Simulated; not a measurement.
# Charge state +1 of H_i (4-fold void) in MgS (F-43m), part 2 of 2

How does the lattice of MgS (F-43m) respond to H_i (4-fold void) at charge +1, and which states lie at the filling edge? The model is a cell of 64 host atoms with 1 H put in.

Plane-wave PAW DFT, PBEsol; relaxation and single points of a defect supercell at fixed charge in a uniform background.

So far. Step 2 (Relaxing the atoms, PBEsol): Among the atoms that came to bonding distance: S23–H65 1.38 Å (from 2.83).

### 3. Levels and charges at this geometry

Level of this step: plane-wave PAW DFT, PBEsol; single point of a charged defect supercell on the structure relaxed with PBEsol.

This run also reports how far each state near the gap is spread.

File qp1.point/input.yaml:

```yaml
crystal:
  checkpoint: "../qp1.relax_smeared.run"
  host: checkpoint
total_charge: 1
basis:
  ecutwfc: 420
  xc_grid: 2
hamiltonian:
  xc: pbesol
kpoints:
  mp_grid: { grid: [1, 1, 1] }
scf:
  occupations: { method: fermi_dirac, width: 0.01 }
  max_iter: 60
output:
  forces: true
  eigenvalues: true
  charged_corrections:
    epsilon: 4.14
    static_epsilon: 6.69
    defect_position: [0.375, 0.625, 0.375]
  eigenstates: { localisation: true }
  populations: true
  band_densities: [{ bands: [v1, v1] }, { bands: [c1, c1] }]
  write_density: true
  write_potential: true
  volumetric_format: npy
  elf: true
checkpoint:
  read: "../qp1.relax_smeared.run"
  write: "../qp1.point.run"
  compress: false
  write_wavefunctions: false
  write_every: 100000
```

The run is started by

```bash
> dft run input.yaml --threads 4 --pin off --max-ram 7536MiB --backend cpu --events-out ev --progress --plain --runs-dir out
```

Numbers of over 12 decimals in the logs are rounded to 6 here.

Output:

```text
[...]
crystal.checkpoint: the structure is that of <dir>, a `relax` run, at its step 26: its result, under pbesol at a charge of 1 e; 65 atoms read, 0 with a starting moment; crystal.structure_sha256 for this input is
[...]
Crystal: 65 atoms, lattice volume = 1444.071 Å³
Basis set: ecut = 420 eV, 28257 PW (Γ), exchange–correlation on 160×160×160 points (8 copies of the dense FFT grid, shifted against one another)
Bands: 321, of which v1, the nominal top of the filled ones, is band 256 counted from 1 (255 counted from 0)
Symmetry: 1 space group operations
[...]
k-points: 1
[...]
SCF iter   1: F=—  HF=-89611.345433 eV  |F-HF|=—  |Δ(HF+E_count)|=         —  Δρ=6.80e-7  dr2=9.94e-9  ethr=6.13e-12  ⟨swp⟩=5.0  Hψ=795  notcnv=0
[...]
SCF iter   2: F=-89611.345433 eV  HF=-89611.345433 eV  |F-HF|=1.99e-9  |Δ(HF+E_count)|=   1.92e-9  Δρ=3.84e-7  dr2=3.68e-9  ethr=1.94e-12  ⟨swp⟩=7.0  Hψ=1478  notcnv=0
SCF 1 converged in 2 iterations: F = -89611.345433 eV  dr2 = 3.68e-9
[...]
SCF converged after 2 iterations
Free energy (F): -89611.345433 eV
[...]
Internal energy: -89611.345433 eV  (E = F + TS)
E sigma→0 (E₀):  -89611.345433 eV
Fermi energy:    4.775283 eV
[...]
--- Forces (eV/Å), atoms counted from 1 ---
  atom   1  Mg    -0.00009977     0.00006532    -0.00001095
  atom   2  Mg    -0.00022236    -0.00002317     0.00009241
  [... 5 atoms left out ...]
  atom   8  S      0.00034914    -0.00007943    -0.00001024
  [... 10 atoms left out ...]
  atom  19  Mg     0.00004688     0.00012854    -0.00039982
  [... 1 atom left out ...]
  atom  21  S     -0.00001266    -0.00021520     0.00010238
  [... 1 atom left out ...]
  atom  23  S      0.00233979     0.00218361     0.00273577
  [... 4 atoms left out ...]
  atom  28  Mg     0.00008142     0.00008383    -0.00004583
  [... 2 atoms left out ...]
  atom  31  S     -0.00011369     0.00014823     0.00001059
  [... 18 atoms left out ...]
  atom  50  Mg     0.00004754    -0.00003647     0.00021969
  [... 2 atoms left out ...]
  atom  53  S     -0.00004440     0.00004052     0.00067448
  [... 3 atoms left out ...]
  atom  57  Mg    -0.00004853     0.00005601    -0.00015963
  [... 7 atoms left out ...]
  atom  65  H     -0.00309589    -0.00312271    -0.00380195
  max |Σ_I F_I| component: 2.58e-5 eV/Å
--- Charged-cell corrections in eV (Makov–Payne, q = +1.000 e, ε = 4.140 of the electrons, 6.690 with the ions) ---
[...]
E_corr1          = +0.436546  (monopole, q²α_M/2εL)
  F Makov-Payne    = n/a  (the rows are of the electrons' constant alone; dft place-levels tells what screens the charge)
[...]
--- Band table (eV) ---
[...]
--- Löwdin populations: 65 sites ---
  site symbol       q [e]
     0     Mg      8.5907
     1     Mg      8.5880
  [... 5 atoms left out ...]
     7      S      7.2753
  [... 10 atoms left out ...]
    18     Mg      8.5839
  [... 1 atom left out ...]
    20      S      7.2778
  [... 1 atom left out ...]
    22      S      6.7758
  [... 4 atoms left out ...]
    27     Mg      8.5855
  [... 2 atoms left out ...]
    30      S      7.2796
  [... 18 atoms left out ...]
    49     Mg      8.5839
  [... 2 atoms left out ...]
    52      S      7.2754
  [... 3 atoms left out ...]
    56     Mg      8.5874
  [... 7 atoms left out ...]
    64      H      0.8578
  spilling = 0.007743 (of n_electrons = 512.000000)
--- Band densities, each state counted as filled ---
  window                                       electrons  max residual (eV)  cut levels
  bands: [v1, v1]                               2.000000             2.3e-9           1
  bands: [c1, c1]                               2.000000             1.3e-5           0
```

It took 6.1 s on 4 threads of Intel Xeon Platinum 8488C (Sapphire Rapids), shared host; peak memory 1.6 GiB; 21 s of CPU time.

States next to the filling edge at the first k-point, on the run's own zero (eigenstates.tsv). The participation number counts the atoms that a state is spread over, of 65; bands count from 0.

| spin | band | energy (eV) | occupation | participation | largest share on | share |
| --- | --- | --- | --- | --- | --- | --- |
| both | 250 | 2.867 | 2.00 | 15.4 | S47 | 0.18 |
| both | 251 | 2.867 | 2.00 | 15.5 | S47 | 0.18 |
| both | 252 | 2.867 | 2.00 | 14.6 | S47 | 0.19 |
| both | 253 | 3.139 | 2.00 | 38.7 | S47 | 0.04 |
| both | 254 | 3.143 | 2.00 | 39.3 | S47 | 0.04 |
| both | 255 | 3.143 | 2.00 | 39.3 | S47 | 0.04 |
| both | 256 | 6.398 | 0.00 | 53.0 | Mg20 | 0.06 |
| both | 257 | 6.723 | 0.00 | 44.9 | Mg20 | 0.08 |
| both | 258 | 6.890 | 0.00 | 59.7 | Mg50 | 0.02 |
| both | 259 | 6.890 | 0.00 | 59.7 | Mg1 | 0.02 |
| both | 260 | 7.041 | 0.00 | 11.9 | S23 | 0.18 |

Under PBEsol at the zone centre alone, the highest filled state is spread over 39 of 65 atoms, and the lowest empty one, 3.26 eV above it, is spread over 53 of 65 atoms.

Löwdin populations of the atoms near the centre, and their excess over far atoms of the same element, which can also hold differences between inequivalent host sites (the log counts sites from 0):

| atom | distance from the centre (Å) | electrons | excess |
| --- | --- | --- | --- |
| H65 | 2.28 | 0.858 | - |
| Mg57 | 2.46 | 8.587 | -0.001 |
| Mg28 | 2.49 | 8.585 | -0.002 |
| Mg19 | 2.52 | 8.584 | -0.004 |
| Mg50 | 2.52 | 8.584 | -0.004 |
| S23 | 2.64 | 6.776 | -0.503 |
| S8 | 2.81 | 7.275 | -0.003 |
| S53 | 2.81 | 7.275 | -0.003 |

Smooth density of the highest filled band in the ac plane at fractional y = 0.625, through the centre, with atoms of S within 0.45 Å of it.

Values in units of 1e-2 Å⁻³, 13 rows by 16 columns, each cell a mean:
```
0.2 0.5 0.2 0.1 0.0 0.0 0.0 0.0 0.2 0.5 0.4 0.1 0.0 0.0 0.0 0.0
0.2 0.5 0.4 0.3 0.0 0.0 0.0 0.0 0.2 0.6 0.5 0.4 0.0 0.0 0.0 0.0
0.0 0.2 0.5 0.2 0.0 0.0 0.0 0.0 0.1 0.3 0.6 0.2 0.0 0.0 0.0 0.0
0.0 0.0 0.0 0.0 0.1 0.5 0.3 0.1 0.0 0.0 0.0 0.0 0.1 0.4 0.3 0.1
0.1 0.0 0.0 0.0 0.4 1.0 0.6 0.5 0.1 0.0 0.0 0.0 0.4 0.9 0.5 0.4
0.0 0.0 0.0 0.0 0.1 0.4 0.9 0.5 0.0 0.0 0.0 0.0 0.1 0.3 0.9 0.4
0.0 0.2 0.2 0.0 0.0 0.1 0.1 0.0 0.1 0.2 0.2 0.1 0.0 0.1 0.1 0.1
0.3 0.8 0.4 0.3 0.0 0.0 0.0 0.0 0.3 1.0 0.5 0.3 0.0 0.0 0.0 0.0
0.2 0.5 0.7 0.4 0.0 0.0 0.0 0.0 0.2 0.5 0.9 0.5 0.1 0.0 0.0 0.0
0.0 0.1 0.2 0.1 0.0 0.0 0.1 0.0 0.0 0.1 0.3 0.1 0.0 0.1 0.1 0.0
0.0 0.0 0.0 0.0 0.0 0.3 0.3 0.2 0.0 0.0 0.0 0.0 0.3 1.0 0.6 0.2
0.1 0.0 0.0 0.0 0.0 0.1 0.2 0.2 0.0 0.0 0.0 0.0 0.3 0.6 0.9 0.5
0.0 0.0 0.0 0.0 0.0 0.0 0.1 0.0 0.0 0.0 0.0 0.0 0.0 0.3 0.5 0.2
```
Columns run along a (11.3 Å), rows up along c (11.3 Å). Atoms in or near the plane, at fractional coordinates: S at (0.12, 0.38), S at (0.39, 0.14), S at (0.12, 0.88), S at (0.37, 0.63), S at (0.62, 0.38), S at (0.87, 0.13), S at (0.63, 0.88), S at (0.87, 0.63).

Smooth density of the lowest empty band in the ac plane at fractional y = 0.625, through the centre, with atoms of S within 0.45 Å of it.

Ten steps, logarithmic in the rise over the least value, from '0' (0.01 × 1e-2 Å⁻³) to '9' (1.89 × 1e-2 Å⁻³), each cell a mean:
```
31245335777766543102210234444444
22689852567766542156652034555554
22678973356666541377665034555554
41357872255665541267764034555555
53124531345555442035541134445555
55432223333333333210001333333345
55555444311221023333333321022124
45555554215666303444444311567631
34555543036766402445554313666750
34555543125666303445555421566750
34444444202443023444455431134411
33333334332111233333334444311123
21012112343334432112212445444433
12566530244444431267652245554443
04776751134444430477675034555443
03677750133444441378875024455443
20355411222234443136652134444443
33211233310121345421111333332233
34444554304787424544333332012102
34556665416999851344444320456530
24566666633679972244444312566750
34566777765258851134444312567750
34556677887533310233344320245411
33333567887764333221223333211123
```
Columns run along a (11.3 Å), rows up along c (11.3 Å). Atoms in or near the plane, at fractional coordinates: S at (0.12, 0.38), S at (0.39, 0.14), S at (0.12, 0.88), S at (0.37, 0.63), S at (0.62, 0.38), S at (0.87, 0.13), S at (0.63, 0.88), S at (0.87, 0.63).

ELF in the ac plane at fractional y = 0.625, through the centre, with atoms of S within 0.45 Å of it. It is the smooth field of the valence electrons, not physical close to the nuclei.

Ten even steps from '0' (0.01) to '9' (0.90), each cell a mean:
```
36899886200001013689987410123210
69987998510000036898899841000002
89831698620000147983159862000004
79954898510000037995479851000003
58999986200110014899999730011001
14678752124565211367875211456531
10123211268998741013321126899874
41000002699889974100000268988998
62000014798306986200000479821698
51000003799547985100000379954798
20011001489999863001100158999986
12466531146777521145653113677752
36899874101332112689987410133211
79987997410000026898799841000002
89821698610000047982169862000014
79854898510000037995479851000003
58999986200111013799998620011001
13677752124554311257775211456531
10123210268988752012321136899874
41000001599856874100000269987998
62000001699613885200000479821698
51000000379879985100000379954798
20011100037899973001100158999986
01456542002466421145542114678752
```
Columns run along a (11.3 Å), rows up along c (11.3 Å). Atoms in or near the plane, at fractional coordinates: S at (0.12, 0.38), S at (0.39, 0.14), S at (0.12, 0.88), S at (0.37, 0.63), S at (0.62, 0.38), S at (0.87, 0.13), S at (0.63, 0.88), S at (0.87, 0.63).

From the caveats of place-levels on the PBEsol run of this state at the zone centre alone, each cut to its opening words:

- charge +1: it parts from the run at its places by a charge that spreads by about 3.8 Å along one vector (2 Å or more is wide), by its potential at epsilon 4.14, taken for [...]
- charge +1: its only k-point is the zone centre, where a defect's energies can be off by tenths of an eV or more

### 4. Results

| Property | Result |
| --- | --- |
| charge | +1 |
| total moment | none, the run has no spin polarisation |
| energy gained in the first finished relaxation of this state as set up | 2.76 eV, from the start as set up |
| largest displacement from the places given at the start | 2.27 Å |
| neighbours of H65 | S 1.38, Mg 2.63, Mg 2.63, Mg 2.63, S 2.80, S 2.80, S 2.81 Å |
| highest filled state at the first k-point | spread over 39 of 65 atoms |
| lowest empty state at the first k-point | 3.26 eV above it, spread over 53 of 65 atoms |

What this shows: At charge +1 the cell relaxes by 2.76 eV from its start (a figure that depends in part on that start) in its first finished relaxation; after the last one (PBEsol) atoms stand up to 2.27 Å from the places given at the start; at the first k-point the highest filled state is spread over 39 of 65 atoms and the lowest empty one lies 3.26 eV above it. place-levels (PBEsol) holds charge +1 at 0 μB. The energy fell by 2.759 eV from the randomly displaced start; against the sites as typed, H65 ends farthest off, by 2.27 Å, once the mean shift is taken out. H65 ends 2.28 Å from where it was put, so the defect's name tells the start alone. Against a neutral run at the same places, place-levels reads the difference in charge as wide (3.79 Å where it is widest against the cell, wide from 1.96 Å); the carrier so read can be that of either run. Keep in mind: sampling at the zone centre alone can move energies of charged and open-shell states by tenths of an eV or more in cells of this size; PBEsol makes the gap too small and tends to spread out bound carriers.

[Logs are printed without paths, hosts, clocks, repeated set-up lines and the standing remarks that a program may print on its own settings, such as how far it seeks lower states.]

[Hosts, paths, dates, database ids (printed as entryN), source tags and the programs' standing remarks are cut or masked in the printed files.]

[A defect's name tells the site on which it was built; relaxed atoms can leave that site.]

[For some hosts the program warned that the k-mesh of the response run may be too coarse for force constants and the static dielectric constant; such warnings are not shown here.]
